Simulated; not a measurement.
# Effective band structure of ScAg4, part 2 of 2

Wanted: the spectral function A(k,E) of ScAg4 along the parent's path.

DFT, LDA, plane-wave PAW, default files, scalar-relativistic (the session's first sound run).

So far: Starting point; Effective bands.

### Step 2. Effective bands (continued)

Maxima picked by a test of local sharpness, so broad peaks and shoulders can be missing; peaks within 0.45 eV of a curve's cut are left out. Valence peaks, by row:

```
photon energy (eV)  binding energy (eV)  height (% of the maximum within 13 eV)  main shell  its share (%)
              21.2                  4.7                                     100       Ag 4d          97.45
              21.2                  0.4                                   13.46       Sc 3d          75.19
              40.8                  4.7                                     100       Ag 4d          99.18
              1487                 28.4                                   9.042       Sc 3p          98.99
              1487                  4.7                                     100       Ag 4d          99.36
              5415                 28.4                                   9.881       Sc 3p          98.72
              5415                  4.7                                     100       Ag 4d          97.29
              9252                 28.4                                   10.96       Sc 3p          98.35
              9252                  4.7                                     100       Ag 4d          94.13
```

Shapes are the site's partial DOS without matrix elements, which overweights lines from ligand s bands. The intensity by emission energy less the core level's binding energy, zero at the Fermi level; read off at these points; values in % of the unpolarised maximum:

```
emission energy less the core level's binding energy (eV)  Ag L-beta2  Sc L-alpha
                                                    -29.0       0.455      0.0352
                                                    -28.0       0.494      0.0393
                                                    -27.0       0.531      0.0344
                                                    -26.0       0.574      0.0333
                                                    -25.0       0.626      0.0348
                                                    -24.0       0.690      0.0375
                                                    -23.0       0.765      0.0410
                                                    -22.0       0.855      0.0454
                                                    -21.0       0.962      0.0506
                                                    -20.0        1.09      0.0570
                                                    -19.0        1.25      0.0648
                                                    -18.0        1.44      0.0743
                                                    -17.0        1.69      0.0862
                                                    -16.0        2.00       0.101
                                                    -15.0        2.41       0.121
                                                    -14.0        2.96       0.147
                                                    -13.0        3.72       0.184
                                                    -12.0        4.82       0.237
                                                    -11.0        6.48       0.318
                                                    -10.0        9.17       0.453
                                                     -9.0        13.9       0.713
                                                     -8.0        23.2        1.34
                                                     -7.0        42.7        3.96
                                                     -6.0        75.5        24.7
                                                     -5.0        98.4        25.5
                                                     -4.7       100.0        23.2
                                                     -4.0        92.4        23.7
                                                     -3.0        60.6        11.2
                                                     -2.0        33.5        26.7
                                                     -1.0        19.7        72.6
                                                     -0.3        14.2        99.6
                                                      0.0        12.4        61.1
                                                      1.0        8.22        2.72
```

Shapes are the site's partial DOS without matrix elements, which overweights lines from ligand s bands. Emission peaks, by row:

```
      line  energy (eV)  height (%)
Ag L-beta2         -4.7         100
Sc L-alpha         -5.6       29.77
Sc L-alpha        -4.05       23.78
Sc L-alpha         -0.3         100
```

The broadened DOS, unweighted empty DOS by E, zero at the Fermi level; read off at these points:

E (eV), broadened DOS, unweighted empty DOS (states/eV/cell) and a bar:
```
    -0.93       0.00 
    -0.72       0.00 
    -0.53       0.01 
    -0.33       0.11 
    -0.12       0.42 ##
    -0.03       0.66 ###
     0.07       0.88 ####
     0.28       1.13 #####
     0.47       1.23 ######
     0.57       1.39 ######
     0.78       2.26 ##########
     0.97       3.68 #################
     1.18       4.77 ######################
     1.38       5.30 ########################
     1.57       6.09 ############################
     1.77       6.56 ##############################
     1.98       5.46 #########################
     2.17       3.80 #################
     2.38       3.02 ##############
     2.58       2.64 ############
     2.77       2.09 ##########
     2.98       1.64 ########
     3.17       1.43 #######
     3.27       1.39 ######
     3.48       1.41 ######
     3.67       1.52 #######
     3.88       1.58 #######
     4.08       1.48 #######
     4.28       1.24 ######
     4.47       1.02 #####
     4.67       0.99 #####
```

Recipe: projected DOS times atomic cross section and asymmetry factor (unpolarised light, 54.7° from the beam), occupied states only, Fermi edge at 300 K, a Lorentzian width of 0.2 eV growing by 0.08 eV per eV of binding energy, and a resolution of 0.35 eV. Curves are cut 10 eV under the photon energy, above any shell that the free atom's threshold puts out of reach, or at the lower edge of the window: 11.2 eV at 21.2 eV, 27.4 eV at 40.8 eV, 29.9 eV at 1486.7 eV, 29.9 eV at 5414.7 eV and 29.9 eV at 9251.7 eV. A star in tables and legends marks shells that hold the states left over by the projection (1.5 % of the filled ones), a stand-in for orbitals that the files don't project on. Matrix elements of the solid and inelastic losses aren't modelled, nor non-dipole terms, which matter above 3 keV.

How the area divides among the shells (%):

```
shell  21.2 eV  40.8 eV  1486.7 eV  5414.7 eV  9251.7 eV
Ag 5s      0.1      0.1        1.3        6.1       12.9
Ag 4d     92.0     97.3       90.7       85.1       77.5
Sc 3p      0.0      0.0        7.7        8.0        8.3
Sc 3d      7.8      2.6        0.1        0.0        0.0
```

Cross sections used, in Mb an electron:

```
shell  21.2 eV  40.8 eV  1486.7 eV  5414.7 eV  9251.7 eV
Ag 5s    0.011    0.022     2.7e-4     2.4e-5     7.7e-6
Ag 4d      1.9      3.6     0.0021     3.5e-5     4.9e-6
Sc 3p        -        -     0.0015     2.8e-5     4.4e-6
Sc 3d      3.1      1.8     5.7e-5     2.6e-7     2.4e-8
```

States with weight above 0.08 nearest the zero at Γ of the zone, within the window kept, -7.6 to 3.4 eV (levels that the program groups as degenerate share a row):

```
E (eV)  weight, total
 -5.34           0.85
 -5.27           0.10
 -4.96           0.77
 -4.48           0.85
 -4.07           0.68
 -3.96           0.61
 -1.38           0.17
  0.24           0.20
  1.41           0.20
  1.57           0.28
```

States with weight above 0.08 nearest the zero at X of the zone, within the window kept, -7.6 to 3.4 eV (levels that the program groups as degenerate share a row):

```
E (eV)  weight, total
 -6.21           0.90
 -3.81           0.56
 -3.56           0.55
 -3.31           0.61
  0.46           0.32
  0.96           0.28
  1.23           0.23
  1.44           0.93
  1.80           0.28
  2.12           0.15
```

States with weight above 0.08 nearest the zero at U of the zone, within the window kept, -7.6 to 3.4 eV (levels that the program groups as degenerate share a row):

```
E (eV)  weight, total
 -3.66           0.08
 -3.40           0.32
 -1.57           0.09
 -0.39           0.17
 -0.08           0.19
  1.24           0.17
  1.40           0.20
  1.67           0.18
  2.16           0.17
  3.28           0.16
```

States with weight above 0.08 nearest the zero at K of the zone, within the window kept, -7.6 to 3.4 eV (levels that the program groups as degenerate share a row):

```
E (eV)  weight, total
 -4.10           0.16
 -4.01           0.31
 -3.65           0.20
 -3.56           0.17
 -3.29           0.53
  0.52           0.14
  1.05           0.29
  1.74           0.12
  1.89           0.19
  2.01           0.27
```

At this lattice the functional leaves a pressure of -6.8 GPa, which narrows the bands against the functional's own equilibrium. At the Fermi level the DOS is 1.75 states/eV a cell.

### Step 3. With spin–orbit coupling

This step: DFT, LDA, plane-wave PAW, default files, with spin-orbit coupling.

Spin–orbit coupling splits and shifts levels of heavy atoms, so the bands are solved again with spinors.

Contents of input.yaml:

```yaml
crystal:
  lattice:
    - [-3.287, 3.287, 2.0343]
    - [3.287, -3.287, 2.0343]
    - [3.287, 3.287, -2.0343]
  atoms:
    - { symbol: Ag, position: [0.2, 0.4, 0.6] }
    - { symbol: Ag, position: [0.4, 0.8, 0.2] }
    - { symbol: Ag, position: [0.8, 0.6, 0.4] }
    - { symbol: Ag, position: [0.6, 0.2, 0.8] }
    - { symbol: Sc, position: [0.0, 0.0, 0.0] }
kpoints:
  mp_grid: { grid: [10, 10, 10] }
scf:
  occupations: { method: fermi_dirac, width: 0.05 }
  n_extra_bands: 20
hamiltonian:
  xc: lda
  pseudopotentials: { kind: paw_fr }
output:
  forces: true
  stress: true
  eigenstates:
    kpoints:
      - [0.0, 0.0, 0.0]
      - [0.04196667, -0.04196667, 0.08393333]
      - [0.08393333, -0.08393333, 0.16786667]
      - [0.1259, -0.1259, 0.2518]
      - [0.16786667, -0.16786667, 0.33573333]
      - [0.20983333, -0.20983333, 0.41966667]
      # [... 46 more points ...]
      - [0.33573333, -0.33573333, 0.09113333]
      - [0.41966667, -0.41966667, 0.04916667]
    e_range: [-9.0, 4.0]
    unfold: { supercell_matrix: [[2, -1, -1], [-1, 2, 0], [0, -1, 2]] }
magnetization:
  noncollinear: true
  spin_orbit: true
```

Started as:

```sh
$ dft run input.yaml --threads 4 --pin off --max-ram 8192MiB --backend cpu --events-out ev --progress --plain --runs-dir out
```

Numbers of over 12 decimals in the logs are rounded to 6 here.

What it wrote:

```text
[...]
non-collinear run that drives no moment, with spin-orbit: no starting moment large enough to seed its density (crystal.atoms[].spin), no starting occupations that ask for one, no magnetisation constraint and no magnetic field, so the semilocal B_xc is pinned to zero
Crystal: 5 atoms, lattice volume = 87.917 Å³
Basis set: ecut = 420 eV, 1735 PW (Γ)
Bands: 107, of which v1, the nominal top of the filled ones, is band 87 counted from 1 (86 counted from 0)
Symmetry: 8 space group operations + 8 with time reversal
[...]
k-points: 144 of 1000
Projection manifold: j_resolved (fully-relativistic pseudo-atomic orbitals)
[...]
SCF iter   1: F=—  HF=-31938.438647 eV  |F-HF|=—  |Δ(HF+E_count)|=         —  Δρ=1.78e-1  dr2=4.85e1  dr2_m=0.00e0 (ungated)  ethr=3.10e-3  |M|=0.00e0 ∫|m|=0.00e0 μB  |m|>n=0.0e0 m-floor=0.0e0 τ_xc=0.0e0  β_m=0.30  ⟨swp⟩=6.5  Hψ=69460  notcnv=0  defer=481
[...]
spin=Noncollinear: Kerker preconditioning applied to the charge; magnetization (m_x, m_y, m_z) channels mix plain (no charge-response kernel on spin).
SCF iter   2: F=—  HF=-31932.945338 eV  |F-HF|=—  |Δ(HF+E_count)|=    5.49e0  Δρ=5.37e-2  dr2=4.20e0  dr2_m=0.00e0 (ungated)  ethr=3.10e-3  |M|=0.00e0 ∫|m|=0.00e0 μB  |m|>n=0.0e0 m-floor=0.0e0 τ_xc=0.0e0  β_m=0.35  ⟨swp⟩=2.8  Hψ=29421  notcnv=0  defer=1078
[...]
SCF iter  10: F=-31931.973817 eV  HF=-31931.973817 eV  |F-HF|=1.11e-8  |Δ(HF+E_count)|=   2.15e-7  Δρ=2.98e-6  dr2=1.34e-8  dr2_m=0.00e0 (ungated)  ethr=1.15e-10  |M|=0.00e0 ∫|m|=0.00e0 μB  |m|>n=0.0e0 m-floor=0.0e0 τ_xc=0.0e0  ⟨swp⟩=9.6  Hψ=69667  notcnv=0
SCF 1 converged in 10 iterations: F = -31931.973817 eV  dr2 = 1.34e-8
[...]
NSCF: frozen V_eff on 54 k-points
SCF converged after 10 iterations
Magnetization: |M| = 0.0000 μB,  M = (+0.0000, +0.0000, +0.0000) μB
Absolute magnetization: 0.0000 μB (∫|m|)
  site 0: m = (+0.0000, +0.0000, +0.0000) μB, |m| = 0.0000 μB  (R = 1.20 Å)
  site 1: m = (+0.0000, +0.0000, +0.0000) μB, |m| = 0.0000 μB  (R = 1.20 Å)
  site 2: m = (+0.0000, +0.0000, +0.0000) μB, |m| = 0.0000 μB  (R = 1.20 Å)
  site 3: m = (+0.0000, +0.0000, +0.0000) μB, |m| = 0.0000 μB  (R = 1.20 Å)
  site 4: m = (+0.0000, +0.0000, +0.0000) μB, |m| = 0.0000 μB  (R = 1.20 Å)
Free energy (F): -31931.973817 eV
[...]
Internal energy: -31931.958306 eV  (E = F + TS)
E sigma→0 (E₀):  -31931.966061 eV
Entropy (-TS):   -0.015511 eV (-3.102 meV/atom)
Fermi energy:    16.029506 eV
[...]
--- Forces (eV/Å), atoms counted from 1 ---
  atom   1  Ag     0.02098088    -0.03600363    -0.00000000
  atom   2  Ag     0.03600363     0.02098088    -0.00000000
  atom   3  Ag    -0.02098088     0.03600363     0.00000000
  atom   4  Ag    -0.03600363    -0.02098088    -0.00000000
  atom   5  Sc    -0.00000000     0.00000000    -0.00000000
  max |Σ_I F_I| component: 1.73e-17 eV/Å
--- Stress (GPa, compression-positive) ---
       -6.882760       0.000000      -0.000000
       -0.000000      -6.882760       0.000000
       -0.000000       0.000000      -6.920076
  P = ⅓ Tr σ = -6.8952 GPa (-68.952 kbar)
--- Band table (eV; the first three rows and the last of 144) ---
  k-point 0: bands = [... 83 lower, 14.6528, 16.2749, 16.2749, 17.4419, 17.4419, 17.5937, 17.5937, 17.6161, ... 16 higher]
  k-point 1: bands = [... 83 lower, 14.5679, 16.0793, 16.0793, 17.3969, 17.3969, 17.5472, 17.5472, 17.6500, ... 16 higher]
  k-point 2: bands = [... 83 lower, 14.1818, 15.8963, 15.8963, 17.2990, 17.2990, 17.3995, 17.3995, 17.6234, ... 16 higher]
  k-point 143: bands = [... 83 lower, 13.8090, 13.8342, 13.8342, 13.9379, 13.9379, 17.8191, 17.8191, 17.9182, ... 16 higher]
```

Wall time 41 s (4 threads of AMD EPYC 9R45 (Zen 5), shared host); peak memory 2.4 GiB; 2.7 min of CPU time.

Numbers from this step:

```
free energy             : -31931.9738 eV
energy at zero smearing : -31931.9661 eV
smearing term TS        : 0.01551 eV
pressure                : -6.895 GPa
```

A(k,E), total over k along the path and E. Zero: Fermi level.

Ten even steps from '_' (0.0 eV⁻¹) to '@' (5.8 eV⁻¹), each cell a mean:
```
________________..__..__________________________________..__
______________..________________________________..__________
____..::::::..::__::::::::....________________::..__....::::
::::..__....++::::....::......::::::::....::::..__::::--::++
__..______..--..__......____..__________....::::........::--
__________..::::________________________________..________..
__________::__....__________________________----..__________
__________________________________________..--______________
________....__________..__________________::________________
________________________..________________..________________
________--______________::________________..________________
______..........__________..____________::..____________....
__..::++++++**==--==::..__::--..____..--==------::::----++**
######%%++----==++++++++++++++######****++----============--
==**++::..______::--==**##****++++++**##++==--====::::--____
##++==::..________..==****++**********==--========**++..____
--::--++==______++**++--====..::--::::........::##****##..__
____::==**@@%%@@==::..____::--________====++++--______::%%@@
__..::______________________--..____==..____________________
----__________________________==--++..______________________
::______________________________....________________________
____________________________________________________________
```
Columns: k along the path (Å⁻¹) from 0 to 6.83 (not evenly spaced); rows upwards: E (eV) from -8.7 to 3.47.

Peaks of A(k,E) at the labelled points: for each region the eleven nearest the zero at most, each over 6 % of that point's highest, and the highest may be left out; weight and spread sum the levels within three half widths or 0.3 eV, so near peaks share levels. Peaks of the spectral function, the first 40 of 66 rows:

```
point  weight on  E (eV)  A (1/eV)  weight near the peak  rms spread of levels (eV)
    Γ      total   -7.64     12.52                 1.963                          0
    Γ      total   -5.36     10.23                 2.377                       0.05
    Γ      total   -4.96     7.957                 1.319                      0.032
    Γ      total   -4.42     10.15                 1.601                      0.006
    Γ      total      -4     10.29                 2.602                      0.054
    Γ      total    -3.9     9.585                 2.602                      0.054
    Γ      total   -1.38     2.161                 0.338                          0
    Γ      total    0.24     2.523                 0.398                          0
    Γ      total    1.42     2.884                 0.959                      0.081
    Γ      total    1.58      3.54                 0.959                      0.081
    Γ      total    3.36     0.762                  0.12                          0
    X      total   -4.24     1.149                  0.33                      0.092
    X      total   -4.06     1.583                 1.364                      0.146
    X      total   -3.82     6.877                 2.275                      0.171
    X      total   -3.54     7.171                 2.108                      0.142
    X      total   -3.24     7.964                 1.228                      0.024
    X      total    0.46     4.151                 0.645                          0
    X      total    0.96     3.856                 1.046                      0.134
    X      total    1.24     3.938                 2.889                      0.183
    X      total    1.44      11.6                  2.32                      0.079
    X      total     1.8     3.716                  0.55                          0
    X      total    2.12     2.124                  0.31                          0
    U      total   -3.78     4.976                 1.768                      0.116
    U      total   -3.62     1.759                 1.918                      0.216
    U      total   -3.36     4.316                 0.828                        0.1
    U      total   -1.56     1.172                  0.18                          0
    U      total   -0.38      2.23                 0.339                          0
    U      total   -0.08      2.49                  0.38                          0
    U      total    1.24     2.402                  0.74                       0.08
    U      total     1.4     2.845                 1.108                      0.176
    U      total    1.68     2.474                 0.771                      0.137
    U      total    2.16     2.214                 0.342                          0
    U      total    3.28     2.095                 0.328                          0
    K      total   -3.96     4.423                 1.555                      0.151
    K      total    -3.8      2.41                 1.475                      0.154
    K      total   -3.64     3.218                  0.94                      0.115
    K      total   -3.48     2.421                 1.748                      0.165
    K      total   -3.26     6.897                 1.338                      0.095
    K      total    -0.2     0.739                 0.116                          0
    K      total    0.52     1.743                 0.274                          0
```

At -6.9 GPa the cell is away from the equilibrium volume of this level: left free, it would shrink.

### Step 4. Results

```json
{
  "least gap of the main run, on its meshes and path": "under 0.05 eV or none",
  "weight of the stored levels near the edges (6 eV each way at most) held by levels of under half a state": "73 %, in 20.6 levels a point",
  "strongest listed peak within 13 eV of the zero, at 1486.7 eV": "4.7 eV binding, mostly Ag 4d",
  "strongest listed peak within 13 eV of the zero, at 21.2 eV": "4.7 eV binding, mostly Ag 4d",
  "Ag 4d centre of the filled part": "-4.69 eV (9.8 states an atom)"
}
```

What this shows: In ScAg4, 4 % of the unfolded weight of the stored levels near the edges (6 eV each way at most) lies in levels of weight 0.8 or more, which follow one band of the small cell, and 73 % in levels under 0.5; close or degenerate levels can share a band's weight without a visible splitting, and the cell has no clear gap on its mesh. At 21.2 eV the valence spectrum has its highest listed peak within 10.8 eV at 4.7 eV (Ag 4d). At 1486.7 eV the valence spectrum has its highest listed peak within 13 eV at 4.7 eV (Ag 4d). The shell named is the one with most of the intensity, cross sections included, not always the one with most states there. In the main run, from 1486.7 eV towards hard X-rays the Ag 5s share grows by 12 points, as its cross section falls more slowly with photon energy than those of the shells it gains on. Semilocal functionals put filled localised shells such as Ag 4d too near the top of the filled states. The small cell is a construct: the lattice that results if the sites told apart by the superstructure are taken as alike. No such crystal need exist. Point labels of the unfolded spectra are those of the small cell's ideal zone; band tables of other cells use their own zones, and a strained cell shifts the points a little. In an ordered cell, fractional weights come from the new period, which folds the small cell's bands onto each other and mixes them.

[Logs are printed without paths, hosts, clocks, repeated set-up lines and the standing remarks that a program may print on its own settings, such as how far it seeks lower states.]

[Hosts, paths, dates, database ids (printed as entryN), source tags and the programs' standing remarks are cut or masked in the printed files.]

[Maps of the electrostatic potential energy from the program leave out the sawtooth potential of an applied field or a dipole correction, so their vacuum need not be flat; work functions include it.]
